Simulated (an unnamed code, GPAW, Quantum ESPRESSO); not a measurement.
# Bilayer ZnCl2: surface electronic structure, part 5 of 8

Wanted: the bands by layer, the work function or ionisation potential, and valence spectra of bilayer ZnCl2.

unnamed code, Quantum ESPRESSO 7.5 and GPAW 26.7.0; DFT, LDA, plane-wave PAW, default files, scalar-relativistic (the session's first sound run).

So far. Step 4 (Layer-resolved bands, DOS and potential): The largest force component on a free atom is 0.076 eV/Å. The relaxation held a dispersion term that this run leaves out, so the two needn't agree; the term doesn't enter the levels.

### Step 8. Quantum ESPRESSO: bands

Level of this step: DFT, LDA, plane waves, ultrasoft GBRV pseudopotentials, scalar-relativistic (Quantum ESPRESSO).

The bands are solved at chosen points on the fixed potential, and their plane-wave coefficients give each state's share by layer.

Input file bands.in:

```
&control
  calculation = 'bands'
  prefix = 'pes'
  outdir = './tmp'
  pseudo_dir = './pp'
  verbosity = 'high'
/
&system
  ibrav = 0
  nat = 6
  ntyp = 2
  ecutwfc = 40.0
  ecutrho = 200.0
  occupations = 'smearing'
  nbnd = 43
  smearing = 'fd'
  degauss = 0.00147
/
&electrons
  conv_thr = 3.6e-08
  mixing_beta = 0.3
  electron_maxstep = 120
  mixing_mode = 'local-TF'
  diago_full_acc = .true.
/
ATOMIC_SPECIES
Cl 35.4500 cl_lda_v1.4.uspp.F.UPF
Zn 65.3800 zn_lda_v1.uspp.F.UPF
CELL_PARAMETERS angstrom
 3.534807995 0.000000000 0.000000000
 0.000000000 3.504112079 0.000000000
 0.000000000 0.000000000 23.002500000
ATOMIC_POSITIONS crystal
Cl 0.000000000 0.500000000 0.667257107
Zn -0.000000000 0.000000000 0.607311363
Cl 0.500000000 -0.000000000 0.548536230
Cl -0.000000000 0.500000000 0.451463770
Zn 0.500000000 0.500000000 0.392688637
Cl 0.500000000 -0.000000000 0.332742893
K_POINTS crystal
48
 0.50000000 0.50000000 0.00000000 1
 0.47500000 0.47500000 0.00000000 1
 0.45000000 0.45000000 0.00000000 1
 0.42500000 0.42500000 0.00000000 1
 0.40000000 0.40000000 0.00000000 1
 0.37500000 0.37500000 0.00000000 1
 ! [... 40 more points ...]
 0.50000000 0.42857143 0.00000000 1
 0.50000000 0.46428571 0.00000000 1
```

Started as:

```console
$ OMP_NUM_THREADS=1 mpirun -n 4 pw.x -nk 4 -in bands.in > bands.out
```

The log of the run:

```text
[banner, memory and clock lines left out]
Program PWSCF v.7.5 starts

          URL

     Atomic positions and unit cell read from directory:
     ./tmp/pes.save/

     Message from routine setup:
     using ibrav=0 with symmetry is DISCOURAGED, use correct ibrav instead

     G-vector sticks info

     bravais-lattice index     =            0
     lattice parameter (alat)  =       6.6798  a.u.
     unit-cell volume          =    1922.7174 (a.u.)^3
     number of atoms/cell      =            6
     number of atomic types    =            2
     number of electrons       =        68.00
     number of Kohn-Sham states=           43
     kinetic-energy cutoff     =      40.0000  Ry
     charge density cutoff     =     200.0000  Ry
     Exchange-correlation= SLA  PZ   NOGX NOGC
                           (   1   1   0   0   0   0   0)

     celldm(1)=   6.679819  celldm(2)=   0.000000  celldm(3)=   0.000000
     celldm(4)=   0.000000  celldm(5)=   0.000000  celldm(6)=   0.000000

     crystal axes: (cart. coord. in units of alat)
               a(1) = (   1.000000   0.000000   0.000000 )
               a(2) = (   0.000000   0.991316   0.000000 )
               a(3) = (   0.000000   0.000000   6.507426 )

     reciprocal axes: (cart. coord. in units 2 pi/alat)
               b(1) = (  1.000000  0.000000  0.000000 )
               b(2) = (  0.000000  1.008760  0.000000 )
               b(3) = (  0.000000  0.000000  0.153671 )

     PseudoPot. # 1 for Cl read from file:
     ./pp/cl_lda_v1.4.uspp.F.UPF
     Pseudo is Ultrasoft + core correction, Zval =  7.0
     Generated by new atomic code, or converted to UPF format
     Using radial grid of  909 points,  6 beta functions with:
                l(1) =   0
                l(2) =   0
                l(3) =   1
                l(4) =   1
                l(5) =   2
                l(6) =   2
     Q(r) pseudized with  8 coefficients,  rinner =    1.300   1.300   1.300
                                                       1.300   1.300

     PseudoPot. # 2 for Zn read from file:
     ./pp/zn_lda_v1.uspp.F.UPF
     Pseudo is Ultrasoft, Zval = 20.0
     Generated by new atomic code, or converted to UPF format
     Using radial grid of  943 points,  6 beta functions with:
                l(1) =   0
                l(2) =   0
                l(3) =   1
                l(4) =   1
                l(5) =   2
                l(6) =   2
     Q(r) pseudized with  8 coefficients,  rinner =    1.100   1.100   1.100
                                                       1.100   1.100

     atomic species   valence    mass     pseudopotential
     Cl                7.00    35.45000     Cl( 1.00)
     Zn               20.00    65.38000     Zn( 1.00)

      8 Sym. Ops., with inversion, found ( 4 have fractional translation)

                                    s                        frac. trans.

      isym =  1     identity

 cryst.   s( 1) = (     1          0          0      )
                  (     0          1          0      )
                  (     0          0          1      )

 cart.    s( 1) = (  1.0000000  0.0000000  0.0000000 )
                  (  0.0000000  1.0000000  0.0000000 )
                  (  0.0000000  0.0000000  1.0000000 )

      isym =  2     180 deg rotation - cart. axis [0,0,1]

 cryst.   s( 2) = (    -1          0          0      )
                  (     0         -1          0      )
                  (     0          0          1      )

 cart.    s( 2) = ( -1.0000000  0.0000000  0.0000000 )
                  (  0.0000000 -1.0000000  0.0000000 )
                  (  0.0000000  0.0000000  1.0000000 )

      isym =  3     180 deg rotation - cart. axis [0,1,0]

 cryst.   s( 3) = (    -1          0          0      )    f =(  0.5000000 )
                  (     0          1          0      )       ( -0.5000000 )
                  (     0          0         -1      )       (  0.0000000 )

 cart.    s( 3) = ( -1.0000000  0.0000000  0.0000000 )    f =(  0.5000000 )
                  (  0.0000000  1.0000000  0.0000000 )       ( -0.4956581 )
                  (  0.0000000  0.0000000 -1.0000000 )       (  0.0000000 )

      isym =  4     180 deg rotation - cart. axis [1,0,0]

 cryst.   s( 4) = (     1          0          0      )    f =( -0.5000000 )
                  (     0         -1          0      )       ( -0.5000000 )
                  (     0          0         -1      )       (  0.0000000 )

 cart.    s( 4) = (  1.0000000  0.0000000  0.0000000 )    f =( -0.5000000 )
                  (  0.0000000 -1.0000000  0.0000000 )       ( -0.4956581 )
                  (  0.0000000  0.0000000 -1.0000000 )       (  0.0000000 )

      isym =  5     inversion

 cryst.   s( 5) = (    -1          0          0      )    f =(  0.5000000 )
                  (     0         -1          0      )       ( -0.5000000 )
                  (     0          0         -1      )       (  0.0000000 )

 cart.    s( 5) = ( -1.0000000  0.0000000  0.0000000 )    f =(  0.5000000 )
                  (  0.0000000 -1.0000000  0.0000000 )       ( -0.4956581 )
                  (  0.0000000  0.0000000 -1.0000000 )       (  0.0000000 )

      isym =  6     inv. 180 deg rotation - cart. axis [0,0,1]

 cryst.   s( 6) = (     1          0          0      )    f =( -0.5000000 )
                  (     0          1          0      )       ( -0.5000000 )
                  (     0          0         -1      )       (  0.0000000 )

 cart.    s( 6) = (  1.0000000  0.0000000  0.0000000 )    f =( -0.5000000 )
                  (  0.0000000  1.0000000  0.0000000 )       ( -0.4956581 )
                  (  0.0000000  0.0000000 -1.0000000 )       (  0.0000000 )

      isym =  7     inv. 180 deg rotation - cart. axis [0,1,0]

 cryst.   s( 7) = (     1          0          0      )
                  (     0         -1          0      )
                  (     0          0          1      )

 cart.    s( 7) = (  1.0000000  0.0000000  0.0000000 )
                  (  0.0000000 -1.0000000  0.0000000 )
                  (  0.0000000  0.0000000  1.0000000 )

      isym =  8     inv. 180 deg rotation - cart. axis [1,0,0]

 cryst.   s( 8) = (    -1          0          0      )
                  (     0          1          0      )
                  (     0          0          1      )

 cart.    s( 8) = ( -1.0000000  0.0000000  0.0000000 )
                  (  0.0000000  1.0000000  0.0000000 )
                  (  0.0000000  0.0000000  1.0000000 )

   Cartesian axes

     site n.     atom                  positions (alat units)
         1        Cl     tau(   1) = (   0.0000000   0.4956581   4.3421260  )
         2        Zn     tau(   2) = (   0.0000000   0.0000000   3.9520335  )
[...]

     The potential is recalculated from file :
     ./tmp/pes.save/charge-density

     negative rho (up, down):  5.909E-02 0.000E+00
     Starting wfcs are   42 randomized atomic wfcs +    1 random wfcs

     Band Structure Calculation
     Davidson diagonalization with overlap

     Computing kpt #:     1  of    12 on this pool

     Computing kpt #:     2  of    12 on this pool

     Computing kpt #:     3  of    12 on this pool

     Computing kpt #:     4  of    12 on this pool

     Computing kpt #:     5  of    12 on this pool

     Computing kpt #:     6  of    12 on this pool

     Computing kpt #:     7  of    12 on this pool

     Computing kpt #:     8  of    12 on this pool

     Computing kpt #:     9  of    12 on this pool

     Computing kpt #:    10  of    12 on this pool

     Computing kpt #:    11  of    12 on this pool

     Computing kpt #:    12  of    12 on this pool

     ethr =  5.29E-11,  avg # of iterations = 56.8

     End of band structure calculation

          k = 0.5000 0.5044 0.0000 (  8248 PWs)   bands (ev):

  -125.7642-125.7642 -80.4149 -80.4149 -80.4081 -80.4081 -80.4073 -80.4073
   -16.1240 -16.1240 -16.0211 -16.0211  -8.2077  -8.2077  -8.0395  -8.0395
    -7.9330  -7.9330  -7.6609  -7.6609  -7.6204  -7.6204  -6.8769  -6.8769
    -5.5373  -5.5373  -4.6332  -4.6332  -4.3625  -4.3625  -4.3547  -4.3547
    -4.0627  -4.0627   3.3577   3.3577   3.6249   3.6249   4.2671   4.2671
     6.6804   6.6804   8.7404

          k = 0.4750 0.4792 0.0000 (  8250 PWs)   bands (ev):

  -125.7642-125.7642 -80.4149 -80.4149 -80.4081 -80.4081 -80.4073 -80.4073
   -16.1300 -16.1256 -16.0248 -16.0247  -8.2129  -8.2092  -8.0380  -8.0363
    -7.9375  -7.9371  -7.6598  -7.6568  -7.6201  -7.6186  -6.8751  -6.8688
    -5.5503  -5.5319  -4.6731  -4.6242  -4.3970  -4.3781  -4.3182  -4.2941
    -4.0448  -4.0399   3.3746   3.3757   3.6323   3.6355   4.2836   4.2865
     6.6675   6.6966   8.4892

          k = 0.4500 0.4539 0.0000 (  8245 PWs)   bands (ev):

  -125.7642-125.7642 -80.4149 -80.4149 -80.4081 -80.4081 -80.4073 -80.4073
   -16.1482 -16.1310 -16.0353 -16.0348  -8.2273  -8.2141  -8.0330  -8.0268
    -7.9502  -7.9488  -7.6572  -7.6465  -7.6200  -7.6142  -6.8689  -6.8443
    -5.5841  -5.5156  -4.7515  -4.6036  -4.4263  -4.3878  -4.2758  -4.1851
    -3.9972  -3.9771   3.4219   3.4234   3.6598   3.6735   4.3312   4.3405
     6.6341   6.7442   8.1588

          k = 0.4250 0.4287 0.0000 (  8240 PWs)   bands (ev):

  -125.7642-125.7642 -80.4149 -80.4149 -80.4081 -80.4081 -80.4073 -80.4073
   -16.1790 -16.1416 -16.0506 -16.0502  -8.2473  -8.2228  -8.0239  -8.0123
    -7.9682  -7.9656  -7.6551  -7.6349  -7.6223  -7.6096  -6.8566  -6.8034
    -5.6266  -5.4886  -4.8309  -4.5908  -4.4291  -4.3888  -4.2287  -4.0589
    -3.9305  -3.8853   3.4837   3.4873   3.7225   3.7549   4.4043   4.4193
     6.5930   6.8174   7.8543

          k = 0.4000 0.4035 0.0000 (  8224 PWs)   bands (ev):

  -125.7642-125.7642 -80.4149 -80.4149 -80.4081 -80.4081 -80.4073 -80.4073
[...]
6.5584   6.8998   7.5951

          k = 0.3750 0.3783 0.0000 (  8219 PWs)   bands (ev):

  -125.7642-125.7642 -80.4149 -80.4149 -80.4081 -80.4081 -80.4073 -80.4073
[...]
6.5402   6.9379   7.4240

          k = 0.3500 0.3531 0.0000 (  8205 PWs)   bands (ev):

  -125.7642-125.7642 -80.4149 -80.4149 -80.4080 -80.4080 -80.4072 -80.4072
[...]
6.5387   6.8440   7.4032

          k = 0.3250 0.3278 0.0000 (  8202 PWs)   bands (ev):

  -125.7642-125.7642 -80.4149 -80.4149 -80.4080 -80.4080 -80.4072 -80.4072
[...]
6.5314   6.6566   7.3183

          k = 0.3000 0.3026 0.0000 (  8206 PWs)   bands (ev):

  -125.7642-125.7642 -80.4149 -80.4149 -80.4080 -80.4080 -80.4072 -80.4072
[...]
6.4410   6.4661   7.1990

          k = 0.2750 0.2774 0.0000 (  8193 PWs)   bands (ev):

  -125.7642-125.7642 -80.4149 -80.4149 -80.4079 -80.4079 -80.4071 -80.4071
[...]
6.2202   6.3246   6.9031

          k = 0.2500 0.2522 0.0000 (  8203 PWs)   bands (ev):

  -125.7642-125.7642 -80.4149 -80.4149 -80.4079 -80.4079 -80.4071 -80.4071
[...]
6.0092   6.1593   6.5847

          k = 0.2250 0.2270 0.0000 (  8213 PWs)   bands (ev):

  -125.7642-125.7642 -80.4150 -80.4149 -80.4079 -80.4079 -80.4070 -80.4070
[...]
5.8464   6.0452   6.2611

          k = 0.2000 0.2018 0.0000 (  8229 PWs)   bands (ev):

  -125.7642-125.7642 -80.4150 -80.4149 -80.4078 -80.4078 -80.4070 -80.4070
[...]
5.8355   6.0231   6.0280

          k = 0.1750 0.1765 0.0000 (  8239 PWs)   bands (ev):

  -125.7642-125.7642 -80.4150 -80.4149 -80.4078 -80.4078 -80.4070 -80.4070
[...]
5.7919   6.0511   6.0597

          k = 0.1500 0.1513 0.0000 (  8235 PWs)   bands (ev):

  -125.7642-125.7642 -80.4150 -80.4149 -80.4078 -80.4078 -80.4069 -80.4069
[...]
5.7252   6.1007   6.1530

          k = 0.1250 0.1261 0.0000 (  8253 PWs)   bands (ev):

  -125.7642-125.7642 -80.4150 -80.4149 -80.4077 -80.4077 -80.4069 -80.4069
[...]
5.6684   6.0856   6.2198

[...]
k = 0.5000 0.2162 0.0000 (  8200 PWs)   bands (ev):

  -125.7642-125.7642 -80.4149 -80.4149 -80.4081 -80.4081 -80.4070 -80.4070
[...]
6.3202   6.3202   7.5024

          k = 0.5000 0.2522 0.0000 (  8216 PWs)   bands (ev):

  -125.7642-125.7642 -80.4149 -80.4149 -80.4081 -80.4081 -80.4071 -80.4071
[...]
6.3642   6.3642   7.8951

          k = 0.5000 0.2882 0.0000 (  8204 PWs)   bands (ev):

  -125.7642-125.7642 -80.4149 -80.4149 -80.4081 -80.4081 -80.4071 -80.4071
[...]
6.4414   6.4414   8.1422

          k = 0.5000 0.3242 0.0000 (  8220 PWs)   bands (ev):

  -125.7642-125.7642 -80.4149 -80.4149 -80.4081 -80.4081 -80.4072 -80.4072
[...]
6.5293   6.5293   8.1753

          k = 0.5000 0.3603 0.0000 (  8234 PWs)   bands (ev):

  -125.7642-125.7642 -80.4149 -80.4149 -80.4081 -80.4081 -80.4072 -80.4072
[...]
6.6062   6.6062   8.1770

          k = 0.5000 0.3963 0.0000 (  8238 PWs)   bands (ev):

  -125.7642-125.7642 -80.4149 -80.4149 -80.4081 -80.4081 -80.4073 -80.4073
[...]
6.6561   6.6561   8.2381

          k = 0.5000 0.4323 0.0000 (  8262 PWs)   bands (ev):

  -125.7642-125.7642 -80.4149 -80.4149 -80.4081 -80.4081 -80.4073 -80.4073
   -16.1361 -16.1361 -16.0398 -16.0398  -8.2197  -8.2197  -8.0309  -8.0309
    -7.9491  -7.9491  -7.6521  -7.6521  -7.6166  -7.6166  -6.8697  -6.8697
    -5.5204  -5.5204  -4.7119  -4.7119  -4.3696  -4.3696  -4.2352  -4.2352
    -4.0021  -4.0021   3.4379   3.4379   3.6631   3.6631   4.3363   4.3363
     6.6772   6.6772   8.3768

          k = 0.5000 0.4684 0.0000 (  8258 PWs)   bands (ev):

  -125.7642-125.7642 -80.4149 -80.4149 -80.4081 -80.4081 -80.4073 -80.4073
   -16.1271 -16.1271 -16.0259 -16.0259  -8.2108  -8.2108  -8.0374  -8.0374
    -7.9374  -7.9374  -7.6579  -7.6579  -7.6197  -7.6197  -6.8742  -6.8742
    -5.5345  -5.5345  -4.6563  -4.6563  -4.3682  -4.3682  -4.3191  -4.3191
    -4.0453  -4.0453   3.3777   3.3777   3.6353   3.6353   4.2840   4.2840
     6.6809   6.6809   8.5781

     XML data file, pseudopotentials, collected wavefunctions

```

A(k,E), total over k along the path and E. Zero: valence-band maximum.

Ten even steps from '_' (0.0 eV⁻¹) to '@' (7.9 eV⁻¹), each cell a mean:
```
------==::..____..::..______..::..______________..----::----
++++++==----::..__..::......::..______________..----==**++++
::::..______..::::....::::::..____....::::::--::________..::
________________..::..........::--::........________________
__________________..........::..____________________________
______________________......________________________________
____________________________________________________________
____________________________________________________________
____________________________________________________________
____________________________________________________________
____________________________________________________________
____________________________________________________________
____________________..............__________________________
____________..::--==++******++====----------::..____________
______..--======++++==------==++==++++****++++====::..______
--==++++++++++==------++**++==++****++====++**##**####++----
@@%%##**==--::--==++++========::......::::::::--==--==**%%@@
--==------========::..______..::::....__________..========--
------------::..________________......::::::::--------------
................::::::::::::::::..::..........__________....
......::::----::......______....::::..________________......
----::::..________________________..::::..__....::----------
```
Columns: k along the path (Å⁻¹) from 0 to 3.05; rows upwards: E (eV) from -4.71 to 6.85.

Peaks of A(k,E) at the labelled points: for each region the eleven nearest the zero at most, each over 6 % of that point's highest, and the highest may be left out; weight and spread sum the levels within three half widths or 0.3 eV, so near peaks share levels. Peaks of the spectral function, the first 40 of 61 rows:

| point | weight on | E (eV) | A (1/eV) | weight near the peak | rms spread of levels (eV) |
| --- | --- | --- | --- | --- | --- |
| M | total | -4.39 | 4.354 | 2 | 0 |
| M | total | -3.05 | 4.588 | 2 | 0 |
| M | total | -1.87 | 10.38 | 8 | 0.202 |
| M | total | 5.85 | 5.429 | 4 | 0.134 |
| M | total | 6.09 | 5.529 | 4 | 0.134 |
| M | total | 6.75 | 4.581 | 2 | 0 |
| M | top | -4.39 | 1.559 | 0.72 | 0 |
| M | top | -3.05 | 1.271 | 0.55 | 0 |
| M | top | -1.87 | 3.381 | 2.399 | 0.187 |
| M | top | 5.87 | 1.692 | 1.288 | 0.133 |
| M | top | 6.09 | 1.843 | 1.288 | 0.133 |
| M | top | 6.75 | 1.557 | 0.682 | 0 |
| M | middle | -4.39 | 1.236 | 0.56 | 0 |
| M | middle | -3.05 | 2.046 | 0.899 | 0 |
| M | middle | -2.13 | 3.204 | 2.397 | 0.138 |
| M | middle | -1.89 | 3.629 | 3.202 | 0.219 |
| M | middle | -1.61 | 2.497 | 2.079 | 0.143 |
| M | middle | 5.85 | 2.048 | 1.424 | 0.133 |
| M | middle | 6.09 | 1.844 | 1.424 | 0.133 |
| M | middle | 6.75 | 1.467 | 0.637 | 0 |
| Γ | total | -3.65 | 2.461 | 2 | 0.201 |
| Γ | total | -3.27 | 2.493 | 2 | 0.201 |
| Γ | total | -1.41 | 6.501 | 5 | 0.182 |
| Γ | total | -0.39 | 5.381 | 5 | 0.216 |
| Γ | total | -0.11 | 4.881 | 4 | 0.173 |
| Γ | total | 3.97 | 2.264 | 1 | 0 |
| Γ | total | 4.77 | 2.357 | 1 | 0 |
| Γ | total | 5.51 | 2.542 | 2 | 0.204 |
| Γ | total | 5.91 | 2.515 | 2 | 0.204 |
| Γ | top | -3.65 | 0.738 | 0.635 | 0.201 |
| Γ | top | -3.27 | 0.827 | 0.635 | 0.201 |
| Γ | top | -1.39 | 1.989 | 1.398 | 0.17 |
| Γ | top | -0.35 | 1.689 | 1.406 | 0.195 |
| Γ | top | 3.97 | 0.714 | 0.315 | 0 |
| Γ | top | 4.77 | 0.879 | 0.384 | 0 |
| Γ | top | 5.51 | 0.59 | 0.535 | 0.2 |
| Γ | top | 5.91 | 0.78 | 0.535 | 0.2 |
| Γ | middle | -3.65 | 0.984 | 0.73 | 0.2 |
| Γ | middle | -3.27 | 0.839 | 0.73 | 0.2 |
| Γ | middle | -1.67 | 2.458 | 2.204 | 0.187 |

Levels are drawn here with a half width of 0.15 eV, so heights of A(k,E) don't compare between steps with other widths.

[end of part 5 of 8]

[Logs are printed without paths, hosts, clocks, repeated set-up lines and the standing remarks that a program may print on its own settings, such as how far it seeks lower states.]

[Hosts, paths, dates, database ids (printed as entryN), source tags and the programs' standing remarks are cut or masked in the printed files.]

[Maps of the electrostatic potential energy from the unnamed code leave out the sawtooth potential of an applied field or a dipole correction, so their vacuum need not be flat; work functions include it.]
